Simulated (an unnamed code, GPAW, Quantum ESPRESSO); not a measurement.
**Bands by layer and vacuum level of monolayer T-TiO2**

Aim: the bands that angle-resolved photoemission would see on monolayer T-TiO2, and the vacuum level.

Method: DFT, LDA, plane-wave PAW, default files, scalar-relativistic, in the first sound run; inputs show where later runs differ, in the unnamed code, Quantum ESPRESSO 7.5 and GPAW 26.7.0.

### Step 1. The starting structure

Symmetry: R-3m, No. 166, trigonal system. The conventional cell has a = 2.995 Å, b = 2.995 Å, c = 20.945 Å, α = 90.00°, β = 90.00°, γ = 120.00°. Ti has 6 O at 1.98 Å nearest. O has 3 Ti at 1.98 Å nearest. Farther neighbours and most contacts between anions are not listed.

### Step 2. The crystal that the slab is cut from

The crystal itself, as given and without relaxation, is the reference for what the surface changes.

Input file input.yaml:

```yaml
crystal:
  lattice:
    - [1.4973312015, 0.8644845722, 6.9815443949]
    - [-1.4973312015, 0.8644845722, 6.9815443949]
    - [0.0, -1.7289691445, 6.9815443949]
  atoms:
    - { symbol: Ti, position: [0.0, 0.0, 0.0] }
    - { symbol: O, position: [0.379533, 0.379533, 0.379533] }
    - { symbol: O, position: [0.620467, 0.620467, 0.620467] }
kpoints:
  mp_grid: { grid: [10, 10, 10] }
scf:
  occupations: { method: fermi_dirac, width: 0.02 }
  n_extra_bands: 12
hamiltonian:
  xc: lda
  pseudopotentials: { kind: paw }
output:
  forces: true
  stress: true
  efg: { contact_densities: true }
  dos:
    projected: true
    de: 0.05
    e_range: [-30, 12]
    nscf_kmesh: { grid: [16, 16, 16] }
```

The run is started by

```sh
$ dft run input.yaml --threads 4 --pin off --max-ram 12288MiB --backend cpu --events-out ev --progress --plain --runs-dir out
```

Numbers of over 12 decimals in the logs are rounded to 6 here.

The log of the run:

```text
basis.fft_grid_basis auto: the FFT boxes are laid along the combinations [[1, 0, -1], [0, 1, -1], [0, 0, 1]] of the cell's own vectors, 2.995, 2.995 and 7.192 Å long. The dense box has 24×24×50 points. Along the cell's own vectors, as sized, it would have 50×50×50, 4.34 times as many. Of the 12 symmetry operations that the crystal satisfies within crystal.symmetry.tolerance (time reversal apart; of a slab, those that [...]
scf.n_extra_bands = 12 over 12 filled bands (N_el = 24.0): the run solves 24 bands
Engine: dft, x86_64-unknown-linux-gnu
Pseudopotentials: kind: paw
Pseudopotential: Ti, paw, valence charge 12, recommended cutoff 420 eV (normal), Ti.paw
Pseudopotential: O, paw, valence charge 6, recommended cutoff 420 eV (normal), O.paw
Functional definition: SPW92
  exchange = slater_x
  correlation = pw_c
Crystal: 3 atoms, lattice volume = 54.222 Å³
Basis set: ecut = 420 eV, 1031 PW (Γ), FFT grids on a1−a3, a2−a3, a3
Bands: 24, of which v1, the nominal top of the filled ones, is band 12 counted from 1 (11 counted from 0)
Symmetry: 12 space group operations
Space group: R-3m (ITA 166), of the structure as read, at distance tolerance 3.8e-5 Å
k-points: 116 of 1000
Non-local potential: Ti, projectors of the file, l = 0: 3, l = 1: 2, l = 2: 3, l = 3: 1
Non-local potential: O, projectors of the file, l = 0: 2, l = 1: 2, l = 2: 1
PAW form: soft (Blöchl's): semilocal exchange-correlation on the pseudo side does not see the compensation charge
PAW frozen core: Ti, regenerated for the run's functional, and the local potential with it (the file was generated under x = pbe(κ = 0.804, μ = 0.219515), c = pbe(β = 0.066725))
PAW frozen core: O, regenerated for the run's functional, and the local potential with it (the file was generated under x = pbe(κ = 0.804, μ = 0.219515), c = pbe(β = 0.066725))
PAW one-centre angular grid: Ti, 590 points (default); XC on 64 Gauss nodes
PAW one-centre angular grid: O, 110 points (default); XC on 64 Gauss nodes
Initial density: superposition of atomic densities (neutral atoms: chi_scale 0, normalization atom), corrected by the library's trained network
Initial wavefunctions: pseudopotential atomic-orbital guess
Functional: x = slater, c = lda
SCF iter   1: F=—  HF=-3564.611317 eV  |F-HF|=—  |Δ(HF+E_count)|=         —  Δρ=1.72e-2  dr2=1.59e-1  ethr=1.77e-3  ⟨swp⟩=6.4  Hψ=13827  notcnv=0  defer=124
preconditioner: auto → none  [insulator: Δε(μ)=2.376 eV  Ē_g=16.131 eV  σ=0.020 eV  W_gap=1.00  n_scr=4 (ndim 8)  ℏωp=20.2 eV  f_vac=0.405  D(μ)=0.00/eV (n_scr^D=0)  ε∞_Penn≈2.6]
SCF iter   2: F=—  HF=-3564.650283 eV  |F-HF|=—  |Δ(HF+E_count)|=   3.90e-2  Δρ=2.59e-2  dr2=3.79e-1  ethr=6.63e-4  ⟨swp⟩=3.1  Hψ=5407  notcnv=0  defer=652  recentre
SCF iter   3: F=—  HF=-3564.582858 eV  |F-HF|=—  |Δ(HF+E_count)|=   6.74e-2  Δρ=4.12e-3  dr2=6.81e-3  ethr=6.63e-4  ⟨swp⟩=2.3  Hψ=3536  notcnv=0  defer=652
SCF iter   4: F=—  HF=-3564.581464 eV  |F-HF|=—  |Δ(HF+E_count)|=   1.39e-3  Δρ=8.35e-4  dr2=1.82e-4  ethr=2.84e-5  ⟨swp⟩=3.6  Hψ=4721  notcnv=0  defer=652
SCF iter   5: F=—  HF=-3564.581416 eV  |F-HF|=—  |Δ(HF+E_count)|=   4.72e-5  Δρ=3.14e-4  dr2=3.69e-5  ethr=7.58e-7  ⟨swp⟩=2.1  Hψ=4071  notcnv=0  defer=652
SCF iter   6: F=—  HF=-3564.581406 eV  |F-HF|=—  |Δ(HF+E_count)|=   1.01e-5  Δρ=5.60e-5  dr2=1.32e-6  ethr=1.54e-7  ⟨swp⟩=2.4  Hψ=4101  notcnv=0  defer=652
SCF iter   7: F=-3564.581406 eV  HF=-3564.581406 eV  |F-HF|=1.11e-8  |Δ(HF+E_count)|=   2.56e-7  Δρ=6.20e-6  dr2=1.70e-8  ethr=4.17e-10  ⟨swp⟩=10.2  Hψ=15921  notcnv=0
SCF 1 converged in 7 iterations: F = -3564.581406 eV  dr2 = 1.70e-8
  greatest PAW one-centre occupation: 0.999 electrons in one spin orbital (limit 2), on the Ti atom at site 0 (counted from 0), in its partial waves of l = 0
NSCF: frozen V_eff on 417 k-points
SCF converged after 7 iterations
Free energy (F): -3564.581406 eV
Harris-Foulkes:  -3564.581406 eV  (|F-HF|=1.11e-8)
Internal energy: -3564.581406 eV  (E = F + TS)
E sigma→0 (E₀):  -3564.581406 eV
Fermi energy:    2.335326 eV
--- Per-component energies (eV) ---
  E_band       = -370.711444
  E_kinetic    = 618.236252
  E_local      = -4082.739582  (includes V_loc(G=0)·N_el)
  E_nonlocal   = 105.938902
  E_hartree    = 1768.164794
  E_xc         = -241.787986
  E_vxc        = -308.264473  (∫ρ·V_xc dr)
  E_paw        = -1289.903972  (= ΣΔE_a)
  E_vpaw       = -240.222448  (= ΣTr[D̂ρ^β])
  E_aug_tail   = 0.005196  (compensation charges beyond the density's cutoff)
  E_ewald      = -443.014804
  E_core_change = 0.519793  (= ΣΔE_core)
  E_smearing   = -0.000000  (= −TS)
  E_closure    = -0.000000  (closes the sum)
  Σ components = -3564.581406   (vs F -3564.581406, Δ=0.00e0)
--- Forces (eV/Å), atoms counted from 1 ---
  atom   1  Ti    -0.00000000     0.00000000     0.00000000
  atom   2  O      0.00000000     0.00000000    -0.83268527
  atom   3  O      0.00000000    -0.00000000     0.83268527
  max |Σ_I F_I| component: 4.63e-18 eV/Å
--- Stress (GPa, compression-positive) ---
       -8.971428       0.000000       0.000000
        0.000000      -8.971428      -0.000000
        0.000000      -0.000000      -4.800847
  P = ⅓ Tr σ = -7.5812 GPa (-75.812 kbar)
--- PAW observables at the nuclei: V_zz in 10²¹ V/m², potentials from the cell's mean, atoms counted from 1 ---
  atom   1  Ti V_zz =    +3.947387   η = 0.0000   by run symmetry: allowed
            electrostatic potential = -2519.478448 V   contact ρ = 56424.786170 e/Å³
  atom   2  O  V_zz =    -0.338354   η = 0.0000   by run symmetry: allowed
            electrostatic potential = -616.903437 V   contact ρ = 2126.188841 e/Å³
  atom   3  O  V_zz =    -0.338354   η = 0.0000   by run symmetry: allowed
            electrostatic potential = -616.903437 V   contact ρ = 2126.188841 e/Å³
--- Band table (eV; the first three rows and the last of 116) ---
  k-point 0: bands = [... 8 lower, -2.6006, 0.3834, 0.8377, 0.8377, 3.6312, 3.6312, 5.3393, 7.8645, ... 8 higher]
  k-point 1: bands = [... 8 lower, -2.4975, 0.3084, 0.6117, 0.6179, 3.7700, 3.8663, 5.3026, 7.5549, ... 8 higher]
  k-point 2: bands = [... 8 lower, -2.1407, -0.6699, 0.1935, 0.9259, 3.9629, 4.3084, 5.1723, 7.0634, ... 8 higher]
  k-point 115: bands = [... 8 lower, -2.6006, 0.3222, 0.8378, 0.8378, 3.6312, 3.6312, 5.3512, 7.8643, ... 8 higher]
```

Wall time 6.8 s (4 threads of Intel Xeon Platinum 8488C (Sapphire Rapids), shared host); peak memory 0.56 GiB; 21 s of CPU time.

Numbers from this step:

```yaml
free_energy: -3564.5814 eV
fermi_energy: 2.335 eV
symmetry_operations: 12
pressure: -7.581 GPa
gap_on_the_k_mesh: 2.620 eV
zero_of_energy: valence-band maximum
share_of_occupied_states_in_no_projected_shell: 0.0056 of the occupied states in the window
```

The DOS has structure finer than the step of the table below, so its rows give means over 1 eV, whole bins alone (the curve runs from -18.6 to 13.3 eV). Peaks (eV: height): total -15.6: 6.23, -3.7: 6.78, 3.8: 10.5, 6.3: 8.82; O 2p -3.7: 4.60, -1.7: 4.68, -1.5: 3.85, -0.1: 3.45; Ti 3d 3.0: 4.96, 3.7: 9.02, 6.3: 5.80, 6.6: 3.27; Ti 4s -16.2: 0.288, -3.7: 0.101, -2.5: 0.107, 12.3: 0.208; Ti 4p* 6.3: 0.276, 12.5: 1.23.

* holds the states left over by the projection beside any projected weight of its own. DOS against E, zero at the valence-band maximum; means over each step; values in states/eV/cell:

```csv
E (eV),total,O 2p,Ti 3d,Ti 4s,Ti 4p*,O 2s
-18,0,0,0,0,0,0
-17,0.382,0.00571,0.00530,0.112,0.00461,0.254
-16,3.15,0.0229,0.275,0.143,0.0565,2.65
-15,0.470,0.00189,0.0143,0.00191,0.0113,0.439
-14,0,0,0,0,0,0
-13,0,0,0,0,0,0
-12,0,0,0,0,0,0
-11,0,0,0,0,0,0
-10,0,0,0,0,0,0
-9,0,0,0,0,0,0
-8,0,0,0,0,0,0
-7,0,0,0,0,0,0
-6,0,0,0,0,0,0
-5,0.0158,0.00989,0.00428,0.00131,8.8e-5,1.8e-4
-4,2.21,1.47,0.610,0.0704,0.0270,0.0286
-3,3.18,2.29,0.744,0.0573,0.0402,0.0538
-2,2.90,2.31,0.440,0.0491,0.0452,0.0488
-1,2.33,2.06,0.201,0.00798,0.0390,0.0213
0,1.37,1.32,0.0241,0.00107,0.0150,0.00435
1,0,0,0,0,0,0
2,0,0,0,0,0,0
3,2.56,0.353,2.15,0.0199,0.0291,0.0166
4,3.44,0.589,2.78,0.0179,0.0443,0.00302
5,0,0,0,0,0,0
6,2.82,0.661,1.85,0.00890,0.0961,0.204
7,1.22,0.404,0.745,0.0192,0.0331,0.0154
8,0.252,0.0104,0.00620,0.0781,0.131,0.0265
9,0.417,0.0163,0.00860,0.112,0.252,0.0288
10,0.609,0.0212,0.00845,0.151,0.396,0.0319
11,0.803,0.0259,0.00922,0.176,0.565,0.0270
12,1.23,0.0314,0.0113,0.200,0.966,0.0235
```

The spectra weight each projected shell by its atomic cross section (Dirac–Hartree–Slater) and angular factor, for linear light with the analyser at 10° from the polarisation. Broadening, on top of any smearing of the DOS itself: a Gaussian of 0.1 eV and a Lorentzian of 0.2 eV plus 0.05 times the binding energy (full widths), Fermi edge at 300 K. Curves are cut 10 eV under the photon energy, above any shell that the free atom's threshold puts out of reach, or at the lower edge of the window: 11.2 eV at 21.2 eV, 18.6 eV at 100 eV, 18.6 eV at 1486.7 eV, 18.6 eV at 5414.7 eV and 18.6 eV at 8047.8 eV. Dipole terms alone, which is rough above 3 keV; no background, satellites or final-state effects.

Share of each shell in the spectrum's area (%), by photon energy:

```csv
shell,21.2 eV,100 eV,1486.7 eV,5414.7 eV,8047.8 eV
Ti 4s,0.1,0.3,2.6,6.1,7.4
Ti 3d,11.4,18.2,3.3,0.5,0.3
O 2s,0.0,23.3,85.8,91.4,90.9
O 2p,88.4,58.3,8.1,1.8,1.2
```

### Step 3. Relaxing the atoms

System of this step: TiO2. The cell holds 3 atoms: 2 O and 1 Ti. Cell: a = 2.995 Å, b = 2.995 Å, c = 16.935 Å, α = 90.0°, β = 90.0°, γ = 120.0°. It derives from TiO2. How the cell was made: sheets cut from a layered crystal; 1 sheet. Regions: L1, 1 atom (1 O); L2, 1 atom (1 Ti); L3, 1 atom (1 O). Vacuum lies along c.

Levels and vacuum steps follow bond lengths, so the atoms are relaxed first. A dispersion term is on. Its parameters are those fitted for PBE, a rough choice beside LDA, which binds strongly by itself.

Input file input.yaml:

```yaml
crystal:
  lattice:
    - [2.994662403, 0.0, 0.0]
    - [-1.497331201, 2.593453717, 0.0]
    - [0.0, 0.0, 16.9352701432]
  atoms:
    - { symbol: O, position: [0.0, 0.0, 0.557137268] }
    - { symbol: Ti, position: [0.666666667, 0.333333333, 0.5] }
    - { symbol: O, position: [0.333333333, 0.666666667, 0.442862732] }
kpoints:
  mp_grid: { grid: [12, 12, 1] }
scf:
  occupations: { method: fermi_dirac, width: 0.02 }
  n_extra_bands: 8
hamiltonian:
  xc: lda
  pseudopotentials: { kind: paw }
  dispersion: d3bj
output:
  forces: true
  write_potential: true
  volumetric_format: []
relax:
  f_tol: 0.03
  max_steps: 45
```

The log of the run:

```text
Warning: the engine holds no damping parameters fitted to this dispersion correction and functional, so the run takes those fitted to pbe (hamiltonian.dispersion, under Limitations)
[...]
Crystal: 3 atoms, lattice volume = 131.528 Å³
Basis set: ecut = 420 eV, 2493 PW (Γ)
Bands: 20, of which v1, the nominal top of the filled ones, is band 12 counted from 1 (11 counted from 0)
Symmetry: 12 space group operations
[...]
k-points: 19 of 144
[...]
SCF iter   1: F=—  HF=-3565.011416 eV  |F-HF|=—  |Δ(HF+E_count)|=         —  Δρ=1.11e-2  dr2=1.63e-1  ethr=1.77e-3  ⟨swp⟩=7.8  Hψ=2240  notcnv=0
[...]
SCF iter   6: F=-3564.981327 eV  HF=-3564.981326 eV  |F-HF|=1.04e-6  |Δ(HF+E_count)|=   7.91e-6  Δρ=5.23e-5  dr2=2.25e-6  ethr=9.38e-8  ⟨swp⟩=12.9  Hψ=2743  notcnv=0
SCF 1 converged in 6 iterations: F = -3564.981327 eV  dr2 = 2.25e-6
  Residual-converged pass: ⟨swp⟩=1.1  Hψ=465  notcnv=0  max |occ|·‖R‖ = 6.9e-9 eV (tolerance 1.0e-8 eV)  dr2=2.25e-6  dr2_onsite=6.58e-7  max |Δocc| = 0.0e0
[...]
relax step   1: F+E_penalty+E_count = -3564.98132718 eV  Δ(F+E_penalty+E_count) = +0.000e0 eV  max|allowed force component| = 8.536e-1 eV/Å  Δτ_max = 0.0000 Å  (6 SCF iters, dr2 threshold 2.25e-5 eV, accepted)
[...]
iter 1 solved again at ethr=6.73e-5 eV; its pass at ethr=3.10e-3 eV (dr2=1.62e-2 eV) is discarded
[...]
SCF iter   5: F=-3565.017954 eV  HF=-3565.017955 eV  |F-HF|=1.55e-6  |Δ(HF+E_count)|=   1.51e-5  Δρ=7.35e-5  dr2=3.23e-6  ethr=1.90e-7  ⟨swp⟩=11.7  Hψ=2755  notcnv=0
SCF 2 converged in 5 iterations: F = -3565.017954 eV  dr2 = 3.23e-6
relax step   2: F+E_penalty+E_count = -3565.01795376 eV  Δ(F+E_penalty+E_count) = -3.663e-2 eV  max|allowed force component| = 1.422e-1 eV/Å  Δτ_max = 0.0366 Å  (5 SCF iters, dr2 threshold 4.55e-5 eV, accepted)
SCF iter   1: F=—  HF=-3565.019223 eV  |F-HF|=—  |Δ(HF+E_count)|=         —  Δρ=6.33e-4  dr2=6.44e-4  ethr=2.61e-5  ⟨swp⟩=2.8  Hψ=951  notcnv=0  defer=55
[...]
SCF iter   5: F=-3565.018967 eV  HF=-3565.018967 eV  |F-HF|=1.32e-8  |Δ(HF+E_count)|=   9.92e-7  Δρ=1.52e-5  dr2=9.15e-8  ethr=5.27e-9  ⟨swp⟩=10.8  Hψ=2552  notcnv=0
SCF 3 converged in 5 iterations: F = -3565.018967 eV  dr2 = 9.15e-8
relax step   3: F+E_penalty+E_count = -3565.01896687 eV  Δ(F+E_penalty+E_count) = -1.013e-3 eV  max|allowed force component| = 6.000e-5 eV/Å  Δτ_max = 0.0071 Å  (5 SCF iters, dr2 threshold 1.26e-6 eV, accepted)
[...]
SCF iter   2: F=-3565.018967 eV  HF=-3565.018967 eV  |F-HF|=5.60e-8  |Δ(HF+E_count)|=   3.73e-8  Δρ=1.04e-5  dr2=9.32e-8  ethr=3.81e-10  ⟨swp⟩=10.6  Hψ=2175  notcnv=0
SCF 4 converged in 2 iterations: F = -3565.018967 eV  dr2 = 9.32e-8
relax step   4: F+E_penalty+E_count = -3565.01896684 eV  Δ(F+E_penalty+E_count) = +3.191e-8 eV  max|allowed force component| = 1.390e-4 eV/Å  Δτ_max = 0.0000 Å  (2 SCF iters, accepted)
NSCF: frozen V_eff on 19 k-points
the band table was solved once a step of the walk had ended and its energy, with any forces and stress, was formed, with the checks that follow a solve (3369 applications of the Hamiltonian). They found nothing against the state; the energy, forces and stress were not computed again (output.eigenvalues in the input reference)
WARN: The output density's exchange-correlation potential varies sharply where the density is thin. Do not read a vacuum level from v_tot or v_xc, or from such a field of the output density. On a cell that repeats whose density bears no net charge and no dipole along the vacuum's axis use v_es (v_loc + v_h of the components); under efield.dipole_correction with no amplitude use v_es + v_field, which holds any externa [...]
SCF converged after 2 iterations
Free energy (F): -3565.018967 eV
[...]
Internal energy: -3565.018967 eV  (E = F + TS)
E sigma→0 (E₀):  -3565.018967 eV
Fermi energy:    -3.190343 eV
[...]
--- Forces (eV/Å), atoms counted from 1 ---
  atom   1  O      0.00000000     0.00000000    -0.00013901
  atom   2  Ti     0.00000000     0.00000000     0.00000000
  atom   3  O     -0.00000000    -0.00000000     0.00013901
  max |Σ_I F_I| component: 1.85e-17 eV/Å
--- Band table (eV; the first three rows and the last of 19) ---
  k-point 0: bands = [... 8 lower, -8.2458, -5.2622, -4.7410, -4.7410, -1.8790, -1.8790, -0.0175, 2.6521, ... 4 higher]
  k-point 1: bands = [... 8 lower, -8.1509, -5.1929, -5.0240, -4.9054, -1.7592, -1.7036, -0.0499, 2.3655, ... 4 higher]
  k-point 2: bands = [... 8 lower, -7.8926, -5.9236, -5.2637, -4.7735, -1.5495, -1.3305, -0.1667, 1.8656, ... 4 higher]
  k-point 18: bands = [... 8 lower, -7.4744, -5.9478, -5.9478, -5.5886, -1.7455, -0.5348, -0.5348, 1.8858, ... 4 higher]
--- Relaxed structure (4 steps of the walk, 4 accepted, 0 SCFs on fresh bases) ---
  F+E_penalty+E_count = -3565.01896684 eV   max|allowed force component| = 1.390e-4 eV/Å
  atoms:
    - { symbol: O, position: [-1.078846479367442e-18, -1.0788464793674424e-18, 0.554560] }
    - { symbol: Ti, position: [0.666667, 0.333333, 0.500000] }
    - { symbol: O, position: [0.333333, 0.666667, 0.445440] }
```

The job ended after 1.8 s (4 threads; peak memory 0.48 GiB; 6.1 s of CPU time).

The steps of the relaxation:

```csv
step,energy less that of the first step (eV),largest force component (eV/Å)
1,0.0000,0.8536
2,-0.0366,0.1422
3,-0.0376,0.0001
4,-0.0376,0.0001
```

Forces are held to the 12 operations that the run works with; a distortion that breaks them can't arise in this run.

The atoms that moved most (Å):

```csv
atom,dx,dy,dz,length
O3,0.000,0.000,0.044,0.044
O1,0.000,0.000,-0.044,0.044
```

The relaxed structure:

```xyz
3
Lattice="2.9947 0.0000 0.0000 -1.4973 2.5935 0.0000 0.0000 0.0000 16.9353" Properties=species:S:1:pos:R:3
O     0.0000    0.0000    9.3916
Ti    1.4973    0.8645    8.4676
O     0.0000    1.7290    7.5437
```

Numbers from this step:

| Property | Result |
| --- | --- |
| free energy | -3565.0190 eV |
| Fermi energy | -3.190 eV |
| gap on the k-mesh | 2.650 eV |
| ionisation potential, upper face | 8.472 eV |
| upper vacuum level less the lowest empty level (Kohn–Sham affinity) | 5.822 eV |
| ionisation potential, lower face | 8.472 eV |

The relaxation ends 13 meV an atom lower, with a largest force component of 1.4e-4 eV/Å.

(Continued in part 2 of 7.)

[Logs are printed without paths, hosts, clocks, repeated set-up lines and the standing remarks that a program may print on its own settings, such as how far it seeks lower states.]

[Hosts, paths, dates, database ids (printed as entryN), source tags and the programs' standing remarks are cut or masked in the printed files.]

[Maps of the electrostatic potential energy from the unnamed code leave out the sawtooth potential of an applied field or a dipole correction, so their vacuum need not be flat; work functions include it.]
